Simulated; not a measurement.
# Si_Zn (+2) in a 54-atom cell of ZnS (F-43m), part 2 of 2

Aim: the structure, spin and electronic states of Si_Zn in ZnS (F-43m) with charge +2. The model is a cell of 54 host atoms with 1 Zn taken out and 1 Si put in.

Plane-wave PAW DFT, r2SCAN; relaxation and single points of a defect supercell at fixed charge in a uniform background.

So far: Set-up; Relaxation, r2SCAN.

## (3) Levels and charges at this geometry

Level of this step: plane-wave PAW DFT, r2SCAN; single point of a charged defect supercell on the structure relaxed with r2SCAN; PAW set soft_1.

The relaxed structure is kept and the sampling changed to a 2×2×2 shifted mesh. This run also reports how far each state near the gap is spread.

The sampling is now a 2×2×2 shifted mesh.

qp2.point/input.yaml reads:

```yaml
crystal:
  checkpoint: "../qp2.relax.run"
  host: checkpoint
total_charge: 2
basis:
  ecutwfc: 500
  xc_grid: 2
hamiltonian:
  xc: r2scan
  pseudopotentials: { kind: paw, paw: { folder: soft_1 } }
kpoints:
  mp_grid: { grid: [2, 2, 2], shift: [0.5, 0.5, 0.5] }
scf:
  occupations: { method: fermi_dirac, width: 0.01 }
  max_iter: 80
output:
  forces: true
  eigenvalues: true
  charged_corrections:
    epsilon: 6.09
    static_epsilon: 9.21
    defect_position: [0.666667, 0.333333, 0.666667]
  eigenstates: { localisation: true }
  populations: true
  band_densities: [{ bands: [v1, v1] }, { bands: [c1, c1] }]
  write_density: true
  write_potential: true
  volumetric_format: npy
checkpoint:
  read: "../qp2.relax.run"
  write: "../qp2.point.run"
  compress: false
  write_wavefunctions: false
  write_every: 100000
```

Started as:

```
$ dft run input.yaml --threads 4 --pin off --max-ram 15073MiB --backend cpu --events-out ev --progress --plain --runs-dir out
```

Numbers of over 12 decimals in the logs are rounded to 6 here.

The program printed:

```text
[...]
crystal.checkpoint: the structure is that of <dir>, a `relax` run, at its step 6: its result, under r2scan at a charge of 2 e; 54 atoms read, 0 with a starting moment; crystal.structure_sha256 for this input is
[...]
Crystal: 54 atoms, lattice volume = 1057.178 Å³
Basis set: ecut = 500 eV, 26813 PW (Γ), exchange–correlation on 180×180×180 points (8 copies of the dense FFT grid, shifted against one another)
Bands: 292, of which v1, the nominal top of the filled ones, is band 238 counted from 1 (237 counted from 0)
Symmetry: 1 space group operations
[...]
k-points: 4 of 8 (time reversal used)
[...]
SCF iter   8: F=-111628.841291 eV  HF=-111628.841291 eV  |F-HF|=5.99e-8  |Δ(HF+E_count)|=   9.49e-9  Δρ=2.87e-6  dr2=4.80e-8  dr2_τ=6.34e-10  ethr=2.10e-11  ⟨swp⟩=19.5  Hψ=13441  notcnv=0
SCF 1 converged in 8 iterations: F = -111628.841291 eV  dr2 = 4.80e-8
[...]
SCF converged after 8 iterations
Free energy (F): -111628.841291 eV
[...]
Internal energy: -111628.841291 eV  (E = F + TS)
E sigma→0 (E₀):  -111628.841291 eV
Fermi energy:    6.916685 eV
[...]
--- Forces (eV/Å), atoms counted from 1 ---
  atom   1  Zn     0.02883232     0.02013636     0.02867493
  atom   2  S     -0.03111349    -0.01791192    -0.03202592
  [... 8 atoms left out ...]
  atom  11  Zn     0.02920861     0.02218883     0.02188796
  [... 10 atoms left out ...]
  atom  22  S     -0.11550376    -0.11301465    -0.11862440
  [... 1 atom left out ...]
  atom  24  S      0.04599220     0.04560365    -0.11194995
  atom  25  Zn     0.01270160     0.03353854     0.03784589
  [... 2 atoms left out ...]
  atom  28  S      0.05152926    -0.11436826     0.05089698
  [... 6 atoms left out ...]
  atom  35  Zn     0.01259422     0.03791395     0.02989719
  [... 4 atoms left out ...]
  atom  40  S     -0.10984707     0.04636942     0.04667188
  [... 2 atoms left out ...]
  atom  43  Zn     0.02346707     0.02380406     0.03027682
  [... 3 atoms left out ...]
  atom  47  Si     0.01301122     0.01682834     0.01267428
  [... 5 atoms left out ...]
  atom  53  Zn     0.02437919     0.03251021     0.02404591
  [... 1 atom left out ...]
  max |Σ_I F_I| component: 3.38e-4 eV/Å
--- Charged-cell corrections in eV (Makov–Payne, q = +2.000 e, ε = 6.090 of the electrons, 9.210 with the ions) ---
[...]
E_corr1          = +1.340772  (monopole, q²α_M/2εL)
  F Makov-Payne    = n/a  (the rows are of the electrons' constant alone; dft place-levels tells what screens the charge)
[...]
--- Band table (eV) ---
[...]
[... further k-points left out ...]
--- Löwdin populations: 54 sites ---
  site symbol       q [e]
     0     Zn     10.6647
     1      S      7.1091
  [... 8 atoms left out ...]
    10     Zn     10.6740
  [... 10 atoms left out ...]
    21      S      6.6941
  [... 1 atom left out ...]
    23      S      6.6952
    24     Zn     10.6748
  [... 2 atoms left out ...]
    27      S      6.6952
  [... 6 atoms left out ...]
    34     Zn     10.6748
  [... 4 atoms left out ...]
    39      S      6.6953
  [... 2 atoms left out ...]
    42     Zn     10.6739
  [... 3 atoms left out ...]
    46     Si      3.2668
  [... 5 atoms left out ...]
    52     Zn     10.6739
  [... 1 atom left out ...]
  spilling = 0.010389 (of n_electrons = 476.000000)
--- Band densities, each state counted as filled ---
  window                                       electrons  max residual (eV)  cut levels
  bands: [v1, v1]                               2.000000             3.0e-9           1
  bands: [c1, c1]                               2.000000             1.9e-4           0
```

Elapsed: 3.3 min, on 4 threads of Intel Xeon Platinum 8259CL at 2.50GHz (Skylake/Cascade Lake), shared host; peak memory 7.1 GiB.

Reading the cycles: dr2 is the Hartree energy of the density residual (eV), the measure of convergence; HF is the Harris–Foulkes estimate of the energy, which meets the free energy F at convergence.

Under r2SCAN at a 2×2×2 shifted mesh the largest force component on this structure is 0.12 eV/Å, so it isn't at rest in these settings.

From eigenstates.tsv, first k-point; energies on the run's zero. The participation number counts the atoms that a state is spread over, of 54; bands count from 0.

| spin | band | energy (eV) | occupation | participation | largest share on | share |
| --- | --- | --- | --- | --- | --- | --- |
| both | 232 | 4.909 | 2.00 | 33.6 | S50 | 0.05 |
| both | 233 | 5.032 | 2.00 | 33.3 | S14 | 0.06 |
| both | 234 | 5.069 | 2.00 | 38.3 | S14 | 0.05 |
| both | 235 | 5.070 | 2.00 | 38.3 | S14 | 0.05 |
| both | 236 | 5.499 | 2.00 | 34.2 | S50 | 0.06 |
| both | 237 | 5.499 | 2.00 | 34.2 | S8 | 0.06 |
| both | 238 | 8.327 | 0.00 | 19.4 | Si47 | 0.14 |
| both | 239 | 8.941 | 0.00 | 32.5 | Si47 | 0.10 |
| both | 240 | 9.087 | 0.00 | 15.2 | Si47 | 0.19 |
| both | 241 | 9.088 | 0.00 | 15.2 | Si47 | 0.19 |
| both | 242 | 9.136 | 0.00 | 23.4 | Si47 | 0.13 |

Under r2SCAN at the first k-point of a 2×2×2 shifted mesh, the highest filled state is spread over 34 of 54 atoms, and the lowest empty one, 2.83 eV above it, is spread over 19 of 54 atoms.

Löwdin populations of the atoms near the centre, and their excess over far atoms of the same element, which can also hold differences between inequivalent host sites (the log counts sites from 0):

| atom | distance from the centre (Å) | electrons | excess |
| --- | --- | --- | --- |
| Si47 | 0.01 | 3.267 | - |
| S22 | 2.16 | 6.694 | -0.418 |
| S28 | 2.16 | 6.695 | -0.417 |
| S24 | 2.17 | 6.695 | -0.417 |
| S40 | 2.18 | 6.695 | -0.416 |
| Zn53 | 3.85 | 10.674 | 0.007 |
| Zn43 | 3.85 | 10.674 | 0.007 |
| Zn11 | 3.86 | 10.674 | 0.007 |

Smooth density of the highest filled band in the ac plane at fractional y = 0.333, through the centre, with atoms of Zn and Si within 0.45 Å of it.

Ten steps, logarithmic in the rise over the least value, from '0' (0.00 × 1e-2 Å⁻³) to '9' (3.97 × 1e-2 Å⁻³), each cell a mean:
```
87324543116630122100067524553104
33225666411320134421002224676420
00024677642000134542000113577753
20002467764100013453200002357764
31001245654210001233210000134554
21000012232210000112110000012222
40000000155200000011100000000135
85012210169710012110000001000037
76223432016730123321000112210002
23224565311321124432100112343200
00113577642000013444311012455420
00002467764200001244321001245532
00000245654210000012221000012321
00000013333210000000000000000100
10000002355200110012220001000123
74112111369841232113686212321147
86223432127962455421378524553115
12124665311442467652002224676520
10024677641112357765310024677753
21012467653100135665421002467764
21000234543100012344421000134554
10000011222100000112211000001222
30000000144100000013440001000245
95112210168610000003687212220158
```
Columns run along a (11.4 Å), rows up along c (11.4 Å). Atoms in or near the plane, at fractional coordinates: Zn at (0.00, 0.00), Zn at (0.00, 0.32), Zn at (0.00, 0.67), Zn at (0.32, 0.00), Zn at (0.33, 0.33), Zn at (0.32, 0.67), Zn at (0.67, 0.00), Zn at (0.67, 0.32), Si at (0.67, 0.67).

Smooth density of the lowest empty band in the ac plane at fractional y = 0.333, through the centre, with atoms of Zn and Si within 0.45 Å of it.

Values in Å⁻³, 13 rows by 16 columns, each cell a mean:
```
0.001 0.000 0.000 0.001 0.000 0.004 0.005 0.004 0.003 0.003 0.003 0.002 0.000 0.000 0.000 0.000
0.000 0.000 0.000 0.001 0.001 0.000 0.001 0.002 0.021 0.028 0.006 0.000 0.000 0.000 0.001 0.000
0.000 0.000 0.000 0.000 0.000 0.000 0.000 0.001 0.007 0.014 0.008 0.002 0.000 0.000 0.000 0.000
0.002 0.001 0.000 0.001 0.001 0.002 0.001 0.001 0.010 0.051 0.057 0.046 0.007 0.000 0.001 0.002
0.007 0.002 0.001 0.001 0.003 0.009 0.003 0.002 0.010 0.024 0.051 0.062 0.020 0.008 0.004 0.003
0.006 0.004 0.002 0.005 0.003 0.003 0.006 0.004 0.012 0.024 0.017 0.042 0.017 0.025 0.021 0.002
0.007 0.005 0.002 0.001 0.002 0.001 0.003 0.006 0.005 0.006 0.006 0.003 0.003 0.006 0.008 0.003
0.010 0.007 0.002 0.001 0.000 0.000 0.001 0.003 0.006 0.006 0.002 0.001 0.000 0.000 0.001 0.005
0.011 0.006 0.002 0.000 0.000 0.001 0.000 0.001 0.002 0.004 0.009 0.004 0.000 0.000 0.001 0.005
0.002 0.002 0.002 0.005 0.001 0.000 0.000 0.000 0.003 0.003 0.002 0.001 0.000 0.001 0.001 0.000
0.000 0.000 0.001 0.006 0.003 0.001 0.001 0.001 0.002 0.004 0.001 0.000 0.000 0.000 0.001 0.000
0.000 0.000 0.000 0.000 0.002 0.004 0.005 0.004 0.003 0.002 0.001 0.000 0.000 0.000 0.000 0.000
0.001 0.000 0.000 0.000 0.003 0.011 0.009 0.008 0.007 0.005 0.007 0.002 0.000 0.000 0.000 0.001
```
Columns run along a (11.4 Å), rows up along c (11.4 Å). Atoms in or near the plane, at fractional coordinates: Zn at (0.00, 0.00), Zn at (0.00, 0.32), Zn at (0.00, 0.67), Zn at (0.32, 0.00), Zn at (0.33, 0.33), Zn at (0.32, 0.67), Zn at (0.67, 0.00), Zn at (0.67, 0.32), Si at (0.67, 0.67).

Valence density in the ac plane at fractional y = 0.333, through the centre, with atoms of Zn and Si within 0.45 Å of it. It is the smooth field of the valence electrons, not physical close to the nuclei.

Values in e/Å³, 13 rows by 16 columns, each cell a mean:
```
 7  1  0  0  1  7  1  0  0  0  4  5  0  0  0  2
 0  0  0  1  1  0  0  0  1  1  0  0  0  0  1  0
 0  0  0  0  0  0  0  0  0  1  0  0  0  0  0  0
 4  0  0  0  3  5  0  0  0  0  0  0  0  0  0  4
13  1  0  0  2 14  1  0  0  0  0  0  0  0  0  4
 0  0  0  1  1  0  0  0  1  1  0  0  0  1  1  0
 0  0  0  0  0  0  0  0  0  0  0  0  0  0  1  0
 0  0  0  0  1  1  0  0  0  0  1  0  0  0  0  1
14  1  0  0  3 18  2  0  0  1 14  7  0  0  0  7
 3  1  0  1  1  2  1  0  1  1  1  3  0  1  1  1
 0  0  0  1  1  0  0  0  0  1  0  0  0  0  1  0
 0  0  0  0  0  0  0  0  0  0  0  0  0  0  0  0
 9  0  0  0  4 12  1  0  0  1 12  5  0  0  0  7
```
Columns run along a (11.4 Å), rows up along c (11.4 Å). Atoms in or near the plane, at fractional coordinates: Zn at (0.00, 0.00), Zn at (0.00, 0.32), Zn at (0.00, 0.67), Zn at (0.32, 0.00), Zn at (0.33, 0.33), Zn at (0.32, 0.67), Zn at (0.67, 0.00), Zn at (0.67, 0.32), Si at (0.67, 0.67).

From the caveats of place-levels on the r2SCAN run of this state at a 2×2×2 shifted mesh, each cut to its opening words:

- charge +2: it parts from the run at its places by a charge that spreads by about 2 Å along one vector (1.6 Å or more is wide), by its potential at epsilon 6.09, taken for [...]
- charge +2: its alignment with the host at atomic sites is doubtful: the mean over the far sites moves by -0.1315 eV from their farther parts to their nearer, more than [...]

## (4) Results

```
charge                                                                 : +2
total moment                                                           : none, the run has no spin polarisation
energy gained in the first finished relaxation of this state as set up : 1.63 eV, from the randomly displaced start
largest displacement from the ideal sites                              : 0.18 Å
neighbours of Si47                                                     : S 2.16, S 2.17, S 2.17, S 2.17, Zn 3.85, Zn 3.85, Zn 3.85, Zn 3.87, Zn 3.87, Zn 3.87, Zn 3.87, Zn 3.87, Zn 3.87, Zn 3.88 Å
move of Si47 off its site                                              : 0.01 Å
highest filled state at the first k-point                              : spread over 34 of 54 atoms
lowest empty state at the first k-point                                : 2.83 eV above it, spread over 19 of 54 atoms
```

What this shows: At charge +2 the cell relaxes by 1.63 eV from its start (a figure that depends in part on that start) in its first finished relaxation; after the last one (r2SCAN) atoms stand up to 0.18 Å from the ideal sites; at the first k-point the highest filled state is spread over 34 of 54 atoms and the lowest empty one lies 2.83 eV above it. place-levels (r2SCAN) holds charge +2 at 0 μB, and puts (+2/+1) at 2.04 eV (no change of the lowest state) above the valence top, with a gap of 2.70 eV. The energy fell by 1.634 eV from the randomly displaced start; against the sites as typed, S22 ends farthest off, by 0.18 Å, once the mean shift is taken out. Against a neutral run at the same places, place-levels reads the difference in charge as wide (2.00 Å where it is widest against the cell, wide from 1.62 Å); the carrier so read can be that of either run. Limits: r2SCAN makes the gap too small and tends to spread out bound carriers; force components of up to 0.12 eV/Å remain in a run at the final settings.

[Logs are printed without paths, hosts, clocks, repeated set-up lines and the standing remarks that a program may print on its own settings, such as how far it seeks lower states.]

[Hosts, paths, dates, database ids (printed as entryN), source tags and the programs' standing remarks are cut or masked in the printed files.]

[A defect's name tells the site on which it was built; relaxed atoms can leave that site.]

[For some hosts the program warned that the k-mesh of the response run may be too coarse for force constants and the static dielectric constant; such warnings are not shown here.]
